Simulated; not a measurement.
# GaN (P6_3mc): H_N, q = +2, part 2 of 2

One charge state (+2) of a hydrogen on a lattice site in GaN (P6_3mc), run in a cell of 72 host atoms with 1 N taken out and 1 H put in.

Plane-wave PAW DFT, r2SCAN; relaxation and single points of a defect supercell at fixed charge in a uniform background.

So far: The structure; Geometry, r2SCAN.

### Step 3. Single point on the relaxed structure

Level of this step: plane-wave PAW DFT, r2SCAN; single point of a charged defect supercell on the structure relaxed with r2SCAN; PAW set soft_1.

Defect states can disperse in a cell of this size, so the energy is taken again at a 2×2×2 shifted mesh, on the relaxed structure. This run also reports how far each state near the gap is spread.

The sampling is now a 2×2×2 shifted mesh.

qp2.point/input.yaml reads:

```yaml
crystal:
  checkpoint: "../qp2.relax.run"
  host: checkpoint
total_charge: 2
basis:
  ecutwfc: 500
  xc_grid: 2
hamiltonian:
  xc: r2scan
  pseudopotentials: { kind: paw, paw: { folder: soft_1 } }
kpoints:
  mp_grid: { grid: [2, 2, 2], shift: [0.5, 0.5, 0.5] }
scf:
  occupations: { method: fermi_dirac, width: 0.01 }
  max_iter: 80
output:
  forces: true
  eigenvalues: true
  charged_corrections:
    epsilon: [5.83, 5.83, 6.02]
    static_epsilon: [10.1, 10.1, 11.19]
    defect_position: [0.555556, 0.444444, 0.437947]
  eigenstates: { localisation: true }
  populations: true
  band_densities: [{ bands: [v1, v1] }, { bands: [c1, c1] }]
  write_density: true
  write_potential: true
  volumetric_format: npy
checkpoint:
  read: "../qp2.relax.run"
  write: "../qp2.point.run"
  compress: false
  write_wavefunctions: false
  write_every: 100000
```

Launch:

```
dft run input.yaml --threads 4 --pin off --max-ram 15073MiB --backend cpu --events-out ev --progress --plain --runs-dir out
```

Numbers of over 12 decimals in the logs are rounded to 6 here.

Output:

```text
[...]
crystal.checkpoint: the structure is that of <dir>, a `relax` run, at its step 9: its result, under r2scan at a charge of 2 e; 72 atoms read, 0 with a starting moment; crystal.structure_sha256 for this input is
[...]
Crystal: 72 atoms, lattice volume = 818.845 Å³
Basis set: ecut = 500 eV, 20899 PW (Γ), exchange–correlation on 144×144×160 points (8 copies of the dense FFT grid, shifted against one another)
Bands: 393, of which v1, the nominal top of the filled ones, is band 321 counted from 1 (320 counted from 0)
Symmetry: 1 space group operations
[...]
k-points: 4 of 8 (time reversal used)
[...]
SCF iter   8: F=-149999.717397 eV  HF=-149999.717397 eV  |F-HF|=9.90e-9  |Δ(HF+E_count)|=   3.60e-8  Δρ=1.52e-6  dr2=2.02e-8  dr2_τ=2.07e-9  ethr=1.56e-11  ⟨swp⟩=6.5  Hψ=8188  notcnv=0
SCF 1 converged in 8 iterations: F = -149999.717397 eV  dr2 = 2.02e-8
[...]
SCF converged after 8 iterations
Free energy (F): -149999.717397 eV
[...]
Internal energy: -149999.717397 eV  (E = F + TS)
E sigma→0 (E₀):  -149999.717397 eV
Fermi energy:    10.802650 eV
[...]
--- Forces (eV/Å), atoms counted from 1 ---
  atom   1  Ga    -0.00134061     0.01069711    -0.04602694
  atom   2  Ga    -0.03399003     0.03175479     0.02466735
  [... 8 atoms left out ...]
  atom  11  N      0.00109295     0.00942337    -0.00328753
  [... 14 atoms left out ...]
  atom  26  Ga     0.02874598     0.07813605    -0.00263429
  [... 6 atoms left out ...]
  atom  33  Ga     0.00577054    -0.00461662    -0.00506261
  atom  34  Ga    -0.01887074     0.00169062     0.00888076
  atom  35  H      0.04145324    -0.02579021    -0.00604778
  [... 4 atoms left out ...]
  atom  40  N     -0.00016405     0.00513113     0.00028347
  [... 2 atoms left out ...]
  atom  43  N      0.00130810    -0.00746521     0.00674708
  [... 14 atoms left out ...]
  atom  58  Ga    -0.00618658    -0.04875162     0.00451344
  atom  59  N      0.01513324     0.02606699     0.01474229
  [... 7 atoms left out ...]
  atom  67  N     -0.00912223    -0.01384475     0.00189868
  [... 5 atoms left out ...]
  max |Σ_I F_I| component: 9.96e-3 eV/Å
[...]
F Makov-Payne    = n/a  (the rows are of the electrons' constant alone; dft place-levels tells what screens the charge)
[...]
--- Band table (eV) ---
[...]
[... further k-points left out ...]
--- Löwdin populations: 72 sites ---
  site symbol       q [e]
     0     Ga     12.1214
     1     Ga     12.1236
  [... 8 atoms left out ...]
    10      N      5.7967
  [... 14 atoms left out ...]
    25     Ga     12.1476
  [... 6 atoms left out ...]
    32     Ga     12.1237
    33     Ga     12.1858
    34      H      1.1528
  [... 4 atoms left out ...]
    39      N      5.7994
  [... 2 atoms left out ...]
    42      N      5.7977
  [... 14 atoms left out ...]
    57     Ga     12.1641
    58      N      5.7957
  [... 7 atoms left out ...]
    66      N      5.7979
  [... 5 atoms left out ...]
  spilling = 0.001688 (of n_electrons = 642.000000)
--- Band densities, each state counted as filled ---
  window                                       electrons  max residual (eV)  cut levels
  bands: [v1, v1]                               2.000000             2.0e-9           0
  bands: [c1, c1]                               2.000000             1.5e-4           0
```

The job ended after 2.7 min (4 threads of Arm Neoverse V2, shared host; peak memory 7.1 GiB; 10 min of CPU time).

Under r2SCAN at a 2×2×2 shifted mesh the largest force component on this structure is 0.08 eV/Å.

From eigenstates.tsv, first k-point; energies on the run's zero. The participation number counts the atoms that a state is spread over, of 72; bands count from 0.

```
spin  band  energy (eV)  occupation  participation  largest share on  share
both   315        8.641        2.00           37.5               N72   0.06
both   316        8.737        2.00           41.1               N47   0.05
both   317        8.759        2.00           38.4               N63   0.06
both   318        8.827        2.00           36.7               N12   0.05
both   319        9.010        2.00           41.8               N51   0.04
both   320        9.073        2.00           37.9               N23   0.05
both   321       12.352        0.00           12.4               H35   0.17
both   322       12.667        0.00           11.8               H35   0.19
both   323       12.858        0.00           10.8              Ga33   0.22
both   324       13.487        0.00           59.7               H35   0.04
both   325       14.111        0.00           51.2              Ga26   0.06
```

Under r2SCAN at the first k-point of a 2×2×2 shifted mesh, the highest filled state is spread over 38 of 72 atoms, and the lowest empty one, 3.28 eV above it, is spread over 12 of 72 atoms.

Löwdin populations of the atoms near the centre, and their excess over far atoms of the same element, which can also hold differences between inequivalent host sites (the log counts sites from 0):

```
atom  distance from the centre (Å)  electrons  excess
 H35                          0.19      1.153       -
Ga34                          2.08     12.186   0.058
Ga58                          2.13     12.164   0.036
Ga26                          2.18     12.148   0.020
Ga33                          2.28     12.124  -0.004
 N11                          3.17      5.797  -0.009
 N43                          3.17      5.798  -0.008
 N59                          3.17      5.796  -0.010
```

Smooth density of the highest filled band in the ac plane at fractional y = 0.444, through the centre, with atoms of Ga and N and H within 0.45 Å of it.

Ten steps, logarithmic in the rise over the least value, from '0' (0.00 × 1e-2 Å⁻³) to '9' (4.64 × 1e-2 Å⁻³), each cell a mean:
```
412578786422478776312578786
412589997412579886312589997
311466565311355454201466565
100121122100121011000121122
010001210000001100000001210
233226741222115630122126741
455424532454313421344314532
555420003454310002355420013
344310002333200001233210002
122100000111100000111100000
000000000000000000000000000
000011111000000000111111110
000134432110000111111234332
000145543110000100011245542
000022221000000000000122221
000000000000000000000000000
011000100000000000000000000
233225641222101110122225641
455424532444225531344324532
455420002444212211344310013
343210001332100001233210001
111000000010000000000000000
000110011000010001000110001
212343244211243233211343244
```
Columns run along a (9.5 Å), rows up along c (10.4 Å). Atoms in or near the plane, at fractional coordinates: Ga at (0.22, 0.25), N at (0.22, 0.44), Ga at (0.22, 0.75), N at (0.22, 0.94), Ga at (0.56, 0.22), H at (0.56, 0.45), Ga at (0.56, 0.75), N at (0.56, 0.94), Ga at (0.89, 0.25), N at (0.89, 0.44), Ga at (0.89, 0.75), N at (0.89, 0.94).

Smooth density of the lowest empty band in the ac plane at fractional y = 0.444, through the centre, with atoms of Ga and N and H within 0.45 Å of it.

Ten even steps from '_' (-0.002 Å⁻³) to '@' (0.071 Å⁻³), each cell a mean:
```
__________....______________....______________....____
__________......____________......____________......__
________________________________________________..____
______________________________________________________
______________________________________________________
______________________________________________________
______________________________________________________
______________________________________________________
______________________________________________________
______________________....________......______________
__..______________..::--::..____..::----::____________
......______..____..--++++--....::==**++--..__....____
..........::**++....--++++==::::--++##**--__::##==::..
..........--****..__::====--::..::==++==::__--@@==--..
......____......____..::::::......::--::..__..::....__
____________________....................______________
________________________..............________________
__________________________..____....__________________
______________________________________________________
______________________________________________________
______________________________________________________
______________________________________________________
______________________________________________________
______________________________________________________
```
Columns run along a (9.5 Å), rows up along c (10.4 Å). Atoms in or near the plane, at fractional coordinates: Ga at (0.22, 0.25), N at (0.22, 0.44), Ga at (0.22, 0.75), N at (0.22, 0.94), Ga at (0.56, 0.22), H at (0.56, 0.45), Ga at (0.56, 0.75), N at (0.56, 0.94), Ga at (0.89, 0.25), N at (0.89, 0.44), Ga at (0.89, 0.75), N at (0.89, 0.94).

Valence density in the ac plane at fractional y = 0.444, through the centre, with atoms of Ga and N and H within 0.45 Å of it. It is the smooth field of the valence electrons, not physical close to the nuclei.

Ten steps, logarithmic in the rise over the least value, from '_' (0 e/Å³) to '@' (33 e/Å³), each cell a mean:
```
........--======::........--======::........--======::
..____..--++++==::..____..--==++==::..____..--++++==::
______..::--==--..______..::--==--..______..::--==--..
________..::::::..________..::::....________..::::::..
________::==++--..________::==++--..________::==++--..
..__....==%%@@**::..__....==%%@@##::..__....--%%@@##::
........--##%%++::........--##%%++::........--##%%++::
..........::::..............::::..............::::::..
__....______________....______________....____________
______________________________________________________
______________________________________________________
..........::::::......______....________......::::::..
........--======::....____..::::..______....--======::
..____..--==++==::..______..::::..________..--++++==::
______..::--==--..________________________..::--==--..
________..::::::..__________________________..::::....
________::==++--..__________......__________::==++--..
........==%%@@**::..____..::++**==....__....--%%@@##::
........--##%%++::........==%%@@##::........--##%%**::
..........::--::..........::**##==::..........::--::..
__....______________..........::..........____________
______________________________________________________
______________________________________________________
..........::::::............::::::............::::::..
```
Columns run along a (9.5 Å), rows up along c (10.4 Å). Atoms in or near the plane, at fractional coordinates: Ga at (0.22, 0.25), N at (0.22, 0.44), Ga at (0.22, 0.75), N at (0.22, 0.94), Ga at (0.56, 0.22), H at (0.56, 0.45), Ga at (0.56, 0.75), N at (0.56, 0.94), Ga at (0.89, 0.25), N at (0.89, 0.44), Ga at (0.89, 0.75), N at (0.89, 0.94).

From the caveats of place-levels on the r2SCAN run of this state at a 2×2×2 shifted mesh, each cut to its opening words:

- charge +2: it parts from the run at its places by a charge that spreads by about 2.3 Å along one vector (1.4 Å or more is wide), by its potential at epsilon [5.83, 5.83, [...]
- charge +2: its alignment with the host at atomic sites is doubtful: the mean over the far sites moves by -0.0795 eV from their farther parts to their nearer, more than [...]

### Step 4. What came out

| Item | Value |
| --- | --- |
| charge | +2 |
| total moment | none, the run has no spin polarisation |
| energy gained in the first finished relaxation of this state as set up | 2.98 eV, from the randomly displaced start |
| largest displacement from the ideal sites | 0.33 Å |
| neighbours of H35 | Ga 1.95, Ga 2.08, Ga 2.21, Ga 2.44, N 3.00, N 3.06, N 3.07, Ga 3.09, N 3.11 Å |
| move of H35 off its site | 0.19 Å |
| highest filled state at the first k-point | spread over 38 of 72 atoms |
| lowest empty state at the first k-point | 3.28 eV above it, spread over 12 of 72 atoms |

What this shows: At charge +2 the cell relaxes by 2.98 eV from its start (a figure that depends in part on that start) in its first finished relaxation; after the last one (r2SCAN) atoms stand up to 0.33 Å from the ideal sites; at the first k-point the highest filled state is spread over 38 of 72 atoms and the lowest empty one lies 3.28 eV above it. place-levels (r2SCAN) holds charge +2 at 0 μB, and puts (+3/+2) at 0.00 eV (with band filling) and (+2/+1) at 1.86 eV (no change of the lowest state) above the valence top, with a gap of 2.35 eV. The energy fell by 2.983 eV from the randomly displaced start; against the sites as typed, Ga33 ends farthest off, by 0.33 Å, once the mean shift is taken out. Against a neutral run at the same places, place-levels reads the difference in charge as wide (2.26 Å where it is widest against the cell, wide from 1.43 Å); the carrier so read can be that of either run. What this leaves open: r2SCAN makes the gap too small and tends to spread out bound carriers.

[Logs are printed without paths, hosts, clocks, repeated set-up lines and the standing remarks that a program may print on its own settings, such as how far it seeks lower states.]

[Hosts, paths, dates, database ids (printed as entryN), source tags and the programs' standing remarks are cut or masked in the printed files.]

[A defect's name tells the site on which it was built; relaxed atoms can leave that site.]

[For some hosts the program warned that the k-mesh of the response run may be too coarse for force constants and the static dielectric constant; such warnings are not shown here.]
